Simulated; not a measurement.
# Tl (P6_3/mmc): ballistic conductance

Aim: how many channels does Tl (P6_3/mmc) offer at the Fermi level along one axis?

Calculated with an electronic-structure code; plane-wave DFT, PBE, fully relativistic PAW files, spin-orbit coupling; ballistic transport by layer matching (Landauer), zero bias.

### 1. The starting structure

The structure is hexagonal, space group P6_3/mmc (No. 194). Conventional cell: a = 3.456 Å, b = 3.456 Å, c = 5.525 Å, α = 90.00°, β = 90.00°, γ = 120.00°. Nearest to Tl lie 12 Tl at 3.41 to 3.46 Å.

### 2. The bulk crystal

A single point of the primitive cell comes first: the pressure and the density of states show where the cell and the Fermi level stand.

The input, input.yaml:

```yaml
crystal:
  lattice:
    - [3.456, 0.0, 0.0]
    - [-1.728, 2.9929837955, 0.0]
    - [0.0, 0.0, 5.525]
  atoms:
    - { symbol: Tl, position: [0.3333333333, 0.6666666667, 0.25] }
    - { symbol: Tl, position: [0.6666666667, 0.3333333333, 0.75] }
hamiltonian:
  xc: pbe
  pseudopotentials: { kind: paw_fr }
scf:
  occupations: { method: fermi_dirac, width: 0.05 }
magnetization:
  noncollinear: true
  spin_orbit: true
kpoints:
  mp_grid: { grid: [14, 14, 8] }
output:
  dos: { projected: false, e_range: [-8, 6], de: 0.05 }
  forces: true
  stress: true
```

On the command line:

```bash
dft run input.yaml --threads 4 --pin off --max-ram 8192MiB --backend cpu --events-out ev --progress --plain --runs-dir out
```

Numbers of over 12 decimals in the logs are rounded to 6 here.

Output:

```text
Engine: dft, x86_64-unknown-linux-gnu
Pseudopotentials: kind: paw_fr
Pseudopotential: Tl, paw_fr, valence charge 13, recommended cutoff 420 eV (normal), Tl.paw#standard-fr
Functional definition: PBE
  parameter kappa = 0.804
  parameter beta = 0.066725
  exchange = pbe_x(kappa = kappa, mu = beta*pi^2/3)
  correlation = pbe_c(beta = beta)
non-collinear run that drives no moment, with spin-orbit: no starting moment large enough to seed its density (crystal.atoms[].spin), no starting occupations that ask for one, no magnetisation constraint and no magnetic field, so the semilocal B_xc is pinned to zero
Crystal: 2 atoms, lattice volume = 57.149 Å³
Basis set: ecut = 420 eV, 1105 PW (Γ), exchange–correlation on 48×48×80 points (8 copies of the dense FFT grid, shifted against one another)
Bands: 34, of which v1, the nominal top of the filled ones, is band 26 counted from 1 (25 counted from 0)
Symmetry: 24 space group operations + 24 with time reversal
Magnetic group: BNS 194.264 (UNI 1494), of the structure as read, at distance tolerance 3.9e-5 Å
k-points: 120 of 1568
Projection manifold: j_resolved (fully-relativistic pseudo-atomic orbitals)
Non-local potential: Tl, projectors of the file, l = 0: 2, l = 1: 4, l = 2: 4, l = 3: 2
PAW form: soft (Blöchl's): semilocal exchange-correlation on the pseudo side does not see the compensation charge
PAW one-centre angular grid: Tl, 590 points (default); XC on 64 Gauss nodes
Initial density: superposition of atomic densities (chi_scale 0.1, normalization cell)
Initial wavefunctions: pseudopotential atomic-orbital guess
Functional: x = pbe(κ = 0.804, μ = 0.219515), c = pbe(β = 0.066725)
SCF iter   1: F=—  HF=-22959.947365 eV  |F-HF|=—  |Δ(HF+E_count)|=         —  Δρ=1.19e-2  dr2=1.13e-1  dr2_m=0.00e0 (ungated)  ethr=3.10e-3  |M|=0.00e0 ∫|m|=0.00e0 μB  |m|>n=0.0e0 m-floor=0.0e0 τ_xc=0.0e0  β_m=0.30  ⟨swp⟩=6.8  Hψ=9899  notcnv=0  defer=18
preconditioner: auto → Kerker (q_TF=auto, 2.393 Å⁻¹)  [metal: Δε(μ)=0.023 eV  Ē_g=13.346 eV  σ=0.050 eV  W_gap=0.11  n_scr=22 (ndim 8)  ℏωp=25.0 eV  f_vac=0.000  D(μ)=0.98/eV (n_scr^D=2)]
spin=Noncollinear: Kerker preconditioning applied to the charge; magnetization (m_x, m_y, m_z) channels mix plain (no charge-response kernel on spin).
SCF iter   2: F=—  HF=-22959.917111 eV  |F-HF|=—  |Δ(HF+E_count)|=   3.03e-2  Δρ=8.84e-3  dr2=6.21e-2  dr2_m=0.00e0 (ungated)  ethr=4.36e-4  |M|=0.00e0 ∫|m|=0.00e0 μB  |m|>n=0.0e0 m-floor=0.0e0 τ_xc=0.0e0  β_m=0.65  ⟨swp⟩=1.2  Hψ=2543  notcnv=0  defer=96
SCF iter   3: F=—  HF=-22959.897078 eV  |F-HF|=—  |Δ(HF+E_count)|=   2.00e-2  Δρ=2.31e-3  dr2=1.74e-3  dr2_m=0.00e0 (ungated)  ethr=2.39e-4  |M|=0.00e0 ∫|m|=0.00e0 μB  |m|>n=0.0e0 m-floor=0.0e0 τ_xc=0.0e0  β_m=0.82  ⟨swp⟩=2.0  Hψ=3760  notcnv=0  defer=312
SCF iter   4: F=—  HF=-22959.897496 eV  |F-HF|=—  |Δ(HF+E_count)|=   4.18e-4  Δρ=5.46e-4  dr2=2.69e-4  dr2_m=0.00e0 (ungated)  ethr=6.68e-6  |M|=0.00e0 ∫|m|=0.00e0 μB  |m|>n=0.0e0 m-floor=0.0e0 τ_xc=0.0e0  β_m=0.80  ⟨swp⟩=2.1  Hψ=3552  notcnv=0  defer=312
SCF iter   5: F=—  HF=-22959.897455 eV  |F-HF|=—  |Δ(HF+E_count)|=   4.09e-5  Δρ=1.68e-4  dr2=1.80e-5  dr2_m=0.00e0 (ungated)  ethr=1.04e-6  |M|=0.00e0 ∫|m|=0.00e0 μB  |m|>n=0.0e0 m-floor=0.0e0 τ_xc=0.0e0  β_m=0.90  ⟨swp⟩=2.7  Hψ=3491  notcnv=0  defer=312
SCF iter   6: F=—  HF=-22959.897467 eV  |F-HF|=—  |Δ(HF+E_count)|=   1.13e-5  Δρ=2.19e-5  dr2=2.72e-7  dr2_m=0.00e0 (ungated)  ethr=6.91e-8  |M|=0.00e0 ∫|m|=0.00e0 μB  |m|>n=0.0e0 m-floor=0.0e0 τ_xc=0.0e0  β_m=0.95  ⟨swp⟩=2.3  Hψ=3136  notcnv=0  defer=312
SCF iter   7: F=-22959.897467 eV  HF=-22959.897467 eV  |F-HF|=5.15e-9  |Δ(HF+E_count)|=   3.76e-7  Δρ=7.75e-6  dr2=4.03e-8  dr2_m=0.00e0 (ungated)  ethr=3.85e-10  |M|=0.00e0 ∫|m|=0.00e0 μB  |m|>n=0.0e0 m-floor=0.0e0 τ_xc=0.0e0  ⟨swp⟩=8.1  Hψ=8466  notcnv=0
SCF 1 converged in 7 iterations: F = -22959.897467 eV  dr2 = 4.03e-8
  greatest PAW one-centre occupation: 0.961 electrons in one spin orbital (limit 2), on the Tl atom at site 1 (counted from 0), in its partial waves of l = 2
SCF converged after 7 iterations
Magnetization: |M| = 0.0000 μB,  M = (+0.0000, +0.0000, +0.0000) μB
Absolute magnetization: 0.0000 μB (∫|m|)
  site 0: m = (+0.0000, +0.0000, +0.0000) μB, |m| = 0.0000 μB  (R = 1.41 Å)
  site 1: m = (+0.0000, +0.0000, +0.0000) μB, |m| = 0.0000 μB  (R = 1.41 Å)
Free energy (F): -22959.897467 eV
Harris-Foulkes:  -22959.897467 eV  (|F-HF|=5.15e-9)
Internal energy: -22959.889511 eV  (E = F + TS)
E sigma→0 (E₀):  -22959.893489 eV
Entropy (-TS):   -0.007956 eV (-3.978 meV/atom)
Fermi energy:    10.324664 eV
--- Per-component energies (eV) ---
  E_band       = 16.838075
  E_kinetic    = 668.759578
  E_local      = -1744.693372  (includes V_loc(G=0)·N_el)
  E_nonlocal   = 632.711051
  E_hartree    = 645.111104
  E_xc         = -461.744869
  E_vxc        = -285.236544  (∫ρ·V_xc dr)
  E_paw        = -20401.222906  (= ΣΔE_a)
  E_vpaw       = -544.916436  (= ΣTr[D̂ρ^β])
  E_aug_tail   = 0.000066  (compensation charges beyond the density's cutoff)
  E_ewald      = -2298.810164
  E_smearing   = -0.007956  (= −TS)
  E_closure    = 0.000000  (closes the sum)
  Σ components = -22959.897467   (vs F -22959.897467, Δ=0.00e0)
--- Forces (eV/Å), atoms counted from 1 ---
  atom   1  Tl     0.00000000     0.00000000     0.00000000
  atom   2  Tl     0.00000000     0.00000000     0.00000000
  max |Σ_I F_I| component: 0.00e0 eV/Å
--- Stress (GPa, compression-positive) ---
        2.611349       0.000000       0.000000
        0.000000       2.611349       0.000000
        0.000000       0.000000       2.770941
  P = ⅓ Tr σ = 2.6645 GPa (26.645 kbar)
--- Band table (eV; the first three rows and the last of 120) ---
  k-point 0: bands = [... 22 lower, 5.3718, 5.3718, 7.4728, 7.4728, 17.4042, 17.4042, 18.6150, 18.6150, ... 4 higher]
  k-point 1: bands = [... 22 lower, 4.6992, 4.6992, 8.3092, 8.3092, 17.4702, 17.4702, 18.3331, 18.3331, ... 4 higher]
  k-point 2: bands = [... 22 lower, 3.6399, 3.6399, 9.8569, 9.8569, 17.2781, 17.2781, 17.6648, 17.6648, ... 4 higher]
  k-point 119: bands = [... 22 lower, 6.3420, 6.3420, 9.0330, 9.0330, 9.3369, 9.3369, 10.6993, 10.6993, ... 4 higher]
```

Wall time 3 s (4 threads of AMD EPYC 9R45, shared host); peak memory 0.71 GiB; 11 s of CPU time.

Numbers from this step:

```
free energy             : -22959.8975 eV
energy at zero smearing : -22959.8935 eV
Fermi energy            : 10.32 eV
pressure                : 2.665 GPa
```

The density of states has structure finer than the step of the table below, so its rows give means over 0.5 eV, whole bins alone (the curve runs from -8 to 3.2 eV). Peaks (eV: height): -4.00: 1.73, -0.95: 1.57, 0.45: 1.22, 1.80: 1.50, 2.75: 1.22.

Cut short of the highest computed levels, where the bands run out. The density of states by energy, zero at the Fermi level; means over each step:

```csv
energy (eV),density of states (states/eV a cell)
-7.5,0.491
-7.0,0.555
-6.5,0.629
-6.0,0.751
-5.5,0.888
-5.0,0.881
-4.5,0.949
-4.0,1.38
-3.5,0.192
-3.0,4.9e-4
-2.5,0.0638
-2.0,0.393
-1.5,0.765
-1.0,1.42
-0.5,1.03
0.0,0.775
0.5,1.08
1.0,0.779
1.5,0.929
2.0,1.14
2.5,0.992
```

The pressure of 2.7 GPa shows that this functional would expand the cell, by an amount that the stiffness sets; the lattice is kept as given.

### 3. Current along the normal of (001)

The cell is set up so that its first two vectors span the (001) plane. A perfect crystal passes every channel, so the count of right-moving states at the Fermi level is the result. The mesh across the current, 24×24, is finer than the density's, because channels open and close sharply across the zone. Energies from -0.27 to 0.27 eV in steps of 0.036 eV cover the slope of the Fermi function at 300 K, so the program can form a conductance.

input.yaml, the sections that differ from step 2:

```yaml
kpoints:
  mp_grid: { grid: [13, 13, 7] }
output:
  transmission:
    leads: [[0, 0]]
    kmesh: [24, 24]
    e_range: [-0.27, 0.27]
    de: 0.036
# crystal, hamiltonian, scf, magnetization: as in step 2
```

Output:

```text
[...]
Crystal: 2 atoms, lattice volume = 57.149 Å³
Basis set: ecut = 420 eV, 1105 PW (Γ)
Bands: 34, of which v1, the nominal top of the filled ones, is band 26 counted from 1 (25 counted from 0)
Symmetry: 24 space group operations + 24 with time reversal
[...]
k-points: 84 of 1183
Projection manifold: j_resolved (fully-relativistic pseudo-atomic orbitals)
[...]
SCF iter   1: F=—  HF=-22959.953561 eV  |F-HF|=—  |Δ(HF+E_count)|=         —  Δρ=1.19e-2  dr2=1.13e-1  dr2_m=0.00e0 (ungated)  ethr=3.10e-3  |M|=0.00e0 ∫|m|=0.00e0 μB  |m|>n=0.0e0 m-floor=0.0e0 τ_xc=0.0e0  β_m=0.30  ⟨swp⟩=6.8  Hψ=6898  notcnv=0  defer=14
[...]
SCF iter   7: F=-22959.903529 eV  HF=-22959.903529 eV  |F-HF|=6.58e-9  |Δ(HF+E_count)|=   3.98e-7  Δρ=8.14e-6  dr2=4.43e-8  dr2_m=0.00e0 (ungated)  ethr=3.85e-10  |M|=0.00e0 ∫|m|=0.00e0 μB  |m|>n=0.0e0 m-floor=0.0e0 τ_xc=0.0e0  ⟨swp⟩=6.1  Hψ=4622  notcnv=0
SCF 1 converged in 7 iterations: F = -22959.903529 eV  dr2 = 4.43e-8
[...]
transmission: 49 of 427 steps passed
transmission: 91 of 427 steps passed
[...]
transmission: 427 of 427 steps passed
SCF converged after 7 iterations
Magnetization: |M| = 0.0000 μB,  M = (+0.0000, +0.0000, +0.0000) μB
Absolute magnetization: 0.0000 μB (∫|m|)
  site 0: m = (+0.0000, +0.0000, +0.0000) μB, |m| = 0.0000 μB  (R = 1.41 Å)
  site 1: m = (+0.0000, +0.0000, +0.0000) μB, |m| = 0.0000 μB  (R = 1.41 Å)
Free energy (F): -22959.903529 eV
[...]
Internal energy: -22959.896515 eV  (E = F + TS)
E sigma→0 (E₀):  -22959.900022 eV
Entropy (-TS):   -0.007014 eV (-3.507 meV/atom)
Fermi energy:    10.293464 eV
[...]
--- Band table (eV; the first three rows and the last of 84) ---
  k-point 0: bands = [... 22 lower, 5.3716, 5.3716, 7.4715, 7.4715, 17.4041, 17.4041, 18.6153, 18.6153, ... 4 higher]
  k-point 1: bands = [... 22 lower, 4.5499, 4.5499, 8.5069, 8.5069, 17.4902, 17.4902, 18.2380, 18.2380, ... 4 higher]
  k-point 2: bands = [... 22 lower, 3.3468, 3.3468, 10.3466, 10.3466, 16.8192, 16.8192, 17.7428, 17.7428, ... 4 higher]
  k-point 83: bands = [... 22 lower, 6.3875, 6.3875, 9.1527, 9.1527, 9.4986, 9.4986, 10.5536, 10.5536, ... 4 higher]
--- Transmission ---
  basis      : 91 plane waves across, 7 finite elements along
  points     : 61, standing for a mesh of 24 x 24
  filling    : by the input's occupations and mesh, since the crystals that have channels conduct as metals do. If one of these is a semiconductor, that mesh has misplaced its level
  energies   : 16 from -0.270000 to 0.270000 eV about the Fermi level, 0.036000 eV apart; the leads are filled to 0.000000 eV, and channels, transmission and decay are at 0.018000 eV
  crystal 0  : Tl2, at the sites [0, 0], period 5.5250 Å: whole cells are its period
    offset         : up to 0.0000 Å between an atom of the period and one for which it stands
    filled         : 5.9 meV over the level at which it is neutral
    channels       : 1.972222e0 of both spins
    conductance    : 7.4590e14 S/m² at 300 K; may be off by some 0.0 % by where its bands' edges are placed, 3.5 % from the k-mesh, 0.1 % from the distance to neutral
    slowest decay  : 0.0073 /Å at (0.2500, 0.2083)
```

Elapsed: 51 s, on 4 threads; peak memory 0.73 GiB; 3.1 min of CPU time.

This step gave:

- free energy: -22959.9035 eV
- energy at zero smearing: -22959.9000 eV
- Fermi energy: 10.29 eV
- cell area: 10.34 Å²
- ballistic conductance of the lead: 7.46e14 S/m²
- estimated errors of the lead's conductance: 0, 3.5, 0.1 % (band edges, k-mesh, distance from neutral)
- lead conductance per cell: 0.9958 G₀

Both spins together. Table of open channels, zone mean, lead by energy, zero at the Fermi level:

```csv
energy (eV),"open channels, zone mean, lead"
-0.270,2
-0.234,2
-0.198,2
-0.162,2
-0.126,2
-0.090,2.01
-0.054,2.01
-0.018,2.01
0.018,1.97
0.054,1.97
0.090,1.97
0.126,2.05
0.162,2.07
0.198,2.15
0.234,2.14
0.270,2.18
```

Open channels over k1 and k2. At -0.0180 eV from the Fermi level (the log's summary may quote the solved energy on the other side of it), spin spinor.

Ten even steps from '0' (2.00) to '9' (6.00):
```
000000000000000000000000
000000000000000000000000
000000000000000000000000
000000000000000000009000
000000000000000000000000
000000000000000000000000
000000000000000000000000
000000000000000000000000
000000000000000000000000
000000000000000000000000
000000000000000000000000
000000000000000000000000
000000000000000000000000
000000000000000000000000
000000000000000000000000
000000000000000000000000
000000000000000000000000
000000000000000000000000
000000000000000000000000
000090000000000000000000
000000000000000000000000
000000000000000000000000
000000000000000000000000
000000000000000000000000
```
Columns: k1 (b1) from -0.5 to 0.458; rows upwards: k2 (b2) from -0.5 to 0.458.

Spin spinor, k parallel (0, 0); listed up to 1.5 Å⁻¹. Table of Im kz of the slowest decaying states by energy, zero at the Fermi level:

```csv
energy (eV),decay 1 (Å⁻¹),decay 2 (Å⁻¹),decay 3 (Å⁻¹)
-0.270,1.25,1.34,1.37
-0.234,1.25,1.34,1.37
-0.198,1.25,1.34,1.36
-0.162,1.25,1.34,1.36
-0.126,1.25,1.34,1.36
-0.090,1.25,1.34,1.36
-0.054,1.25,1.34,1.36
-0.018,1.24,1.34,1.36
0.018,1.24,1.33,1.35
0.054,1.24,1.33,1.35
0.090,1.24,1.33,1.35
0.126,1.24,1.33,1.35
0.162,1.24,1.33,1.35
0.198,1.24,1.33,1.35
0.234,1.24,1.33,1.34
0.270,1.24,1.33,1.34
```

The program's largest error estimate for it is 3.5 %, from the k-mesh.

By hand: G/A = G0 N/A = 7.748×10⁻⁵ S × 0.9958 / 10.34×10⁻²⁰ m² = 0.746×10¹⁵ S/m², with N the thermal mean of the channels per spin.

### 4. Current along the normal of (001), with changed settings: output.transmission.temperature = 150.0

A repeat with a changed input, to see how far the result depends on it.

This step: plane-wave DFT, PBE, fully relativistic PAW files, spin-orbit coupling; ballistic transport by layer matching (Landauer), zero bias; changed: output.transmission.temperature = 150.0.

Edit input.yaml of step 3 so:

```diff
@@ -24 +24,2 @@
     de: 0.036
+    temperature: 150.0
```

Output:

```text
[...]
Crystal: 2 atoms, lattice volume = 57.149 Å³
Basis set: ecut = 420 eV, 1105 PW (Γ)
Bands: 34, of which v1, the nominal top of the filled ones, is band 26 counted from 1 (25 counted from 0)
Symmetry: 24 space group operations + 24 with time reversal
[...]
k-points: 84 of 1183
Projection manifold: j_resolved (fully-relativistic pseudo-atomic orbitals)
[...]
SCF iter   1: F=—  HF=-22959.953561 eV  |F-HF|=—  |Δ(HF+E_count)|=         —  Δρ=1.19e-2  dr2=1.13e-1  dr2_m=0.00e0 (ungated)  ethr=3.10e-3  |M|=0.00e0 ∫|m|=0.00e0 μB  |m|>n=0.0e0 m-floor=0.0e0 τ_xc=0.0e0  β_m=0.30  ⟨swp⟩=6.8  Hψ=6898  notcnv=0  defer=14
[...]
SCF iter   7: F=-22959.903529 eV  HF=-22959.903529 eV  |F-HF|=6.58e-9  |Δ(HF+E_count)|=   3.98e-7  Δρ=8.14e-6  dr2=4.43e-8  dr2_m=0.00e0 (ungated)  ethr=3.85e-10  |M|=0.00e0 ∫|m|=0.00e0 μB  |m|>n=0.0e0 m-floor=0.0e0 τ_xc=0.0e0  ⟨swp⟩=6.1  Hψ=4622  notcnv=0
SCF 1 converged in 7 iterations: F = -22959.903529 eV  dr2 = 4.43e-8
[...]
transmission: 49 of 427 steps passed
transmission: 91 of 427 steps passed
[...]
transmission: 427 of 427 steps passed
SCF converged after 7 iterations
Magnetization: |M| = 0.0000 μB,  M = (+0.0000, +0.0000, +0.0000) μB
Absolute magnetization: 0.0000 μB (∫|m|)
  site 0: m = (+0.0000, +0.0000, +0.0000) μB, |m| = 0.0000 μB  (R = 1.41 Å)
  site 1: m = (+0.0000, +0.0000, +0.0000) μB, |m| = 0.0000 μB  (R = 1.41 Å)
Free energy (F): -22959.903529 eV
[...]
Internal energy: -22959.896515 eV  (E = F + TS)
E sigma→0 (E₀):  -22959.900022 eV
Entropy (-TS):   -0.007014 eV (-3.507 meV/atom)
Fermi energy:    10.293464 eV
[...]
--- Band table (eV; the first three rows and the last of 84) ---
  k-point 0: bands = [... 22 lower, 5.3716, 5.3716, 7.4715, 7.4715, 17.4041, 17.4041, 18.6153, 18.6153, ... 4 higher]
  k-point 1: bands = [... 22 lower, 4.5499, 4.5499, 8.5069, 8.5069, 17.4902, 17.4902, 18.2380, 18.2380, ... 4 higher]
  k-point 2: bands = [... 22 lower, 3.3468, 3.3468, 10.3466, 10.3466, 16.8192, 16.8192, 17.7428, 17.7428, ... 4 higher]
  k-point 83: bands = [... 22 lower, 6.3875, 6.3875, 9.1527, 9.1527, 9.4986, 9.4986, 10.5536, 10.5536, ... 4 higher]
--- Transmission ---
  basis      : 91 plane waves across, 7 finite elements along
  points     : 61, standing for a mesh of 24 x 24
[...]
crystal 0  : Tl2, at the sites [0, 0], period 5.5250 Å: whole cells are its period
[...]
channels       : 1.972222e0 of both spins
    conductance    : none, the energies end too early or step too widely for 150 K: set another output.transmission.e_range or a lower de, or, where they end at an eighth of basis.ecutwfc, a higher one
    slowest decay  : 0.0073 /Å at (0.2500, 0.2083)
```

The job ended after 35 s (4 threads; peak memory 0.72 GiB).

Both spins together. The open channels, zone mean, lead by energy, zero at the Fermi level:

```csv
energy (eV),"open channels, zone mean, lead"
-0.270,2
-0.234,2
-0.198,2
-0.162,2
-0.126,2
-0.090,2.01
-0.054,2.01
-0.018,2.01
0.018,1.97
0.054,1.97
0.090,1.97
0.126,2.05
0.162,2.07
0.198,2.15
0.234,2.14
0.270,2.18
```

Open channels over k1 and k2. At -0.0180 eV from the Fermi level (the log's summary may quote the solved energy on the other side of it), spin spinor.

Values, 12 rows by 16 columns, each cell a mean:
```
2.00 2.00 2.00 2.00 2.00 2.00 2.00 2.00 2.00 2.00 2.00 2.00 2.00 2.00 2.00 2.00
2.00 2.00 2.00 2.00 2.00 2.00 2.00 2.00 2.00 2.00 2.00 2.00 2.00 3.33 2.00 2.00
2.00 2.00 2.00 2.00 2.00 2.00 2.00 2.00 2.00 2.00 2.00 2.00 2.00 2.00 2.00 2.00
2.00 2.00 2.00 2.00 2.00 2.00 2.00 2.00 2.00 2.00 2.00 2.00 2.00 2.00 2.00 2.00
2.00 2.00 2.00 2.00 2.00 2.00 2.00 2.00 2.00 2.00 2.00 2.00 2.00 2.00 2.00 2.00
2.00 2.00 2.00 2.00 2.00 2.00 2.00 2.00 2.00 2.00 2.00 2.00 2.00 2.00 2.00 2.00
2.00 2.00 2.00 2.00 2.00 2.00 2.00 2.00 2.00 2.00 2.00 2.00 2.00 2.00 2.00 2.00
2.00 2.00 2.00 2.00 2.00 2.00 2.00 2.00 2.00 2.00 2.00 2.00 2.00 2.00 2.00 2.00
2.00 2.00 2.00 2.00 2.00 2.00 2.00 2.00 2.00 2.00 2.00 2.00 2.00 2.00 2.00 2.00
2.00 2.00 2.67 2.67 2.00 2.00 2.00 2.00 2.00 2.00 2.00 2.00 2.00 2.00 2.00 2.00
2.00 2.00 2.00 2.00 2.00 2.00 2.00 2.00 2.00 2.00 2.00 2.00 2.00 2.00 2.00 2.00
2.00 2.00 2.00 2.00 2.00 2.00 2.00 2.00 2.00 2.00 2.00 2.00 2.00 2.00 2.00 2.00
```
Columns: k1 (b1) from -0.5 to 0.458; rows upwards: k2 (b2) from -0.5 to 0.458.

Spin spinor, k parallel (0, 0); listed up to 1.5 Å⁻¹. Im kz of the slowest decaying states against energy, zero at the Fermi level:

(Unchanged from step 3.)

With these settings the solved energies don't cover or resolve the Fermi function, so the program prints no conductance.

### 5. What came out

- Sharvin conductance along the normal of (001): 7.5e14 S/m²

In words: Tl (P6_3/mmc) conducts ballistically at 0.75×10¹⁵ S/m² along the one direction obtained, below copper's free-electron value, G0 k_F²/4π = 1.14×10¹⁵ S/m² for k_F = 1.36 Å⁻¹. One direction alone gave a result, so the anisotropy and an average ρλ aren't obtained. A ballistic conductance counts channels; it says nothing of how often electrons scatter.

[Logs are printed without paths, hosts, clocks, repeated set-up lines and the standing remarks that a program may print on its own settings, such as how far it seeks lower states.]

[Hosts, paths, dates, database ids (printed as entryN), source tags and the programs' standing remarks are cut or masked in the printed files.]
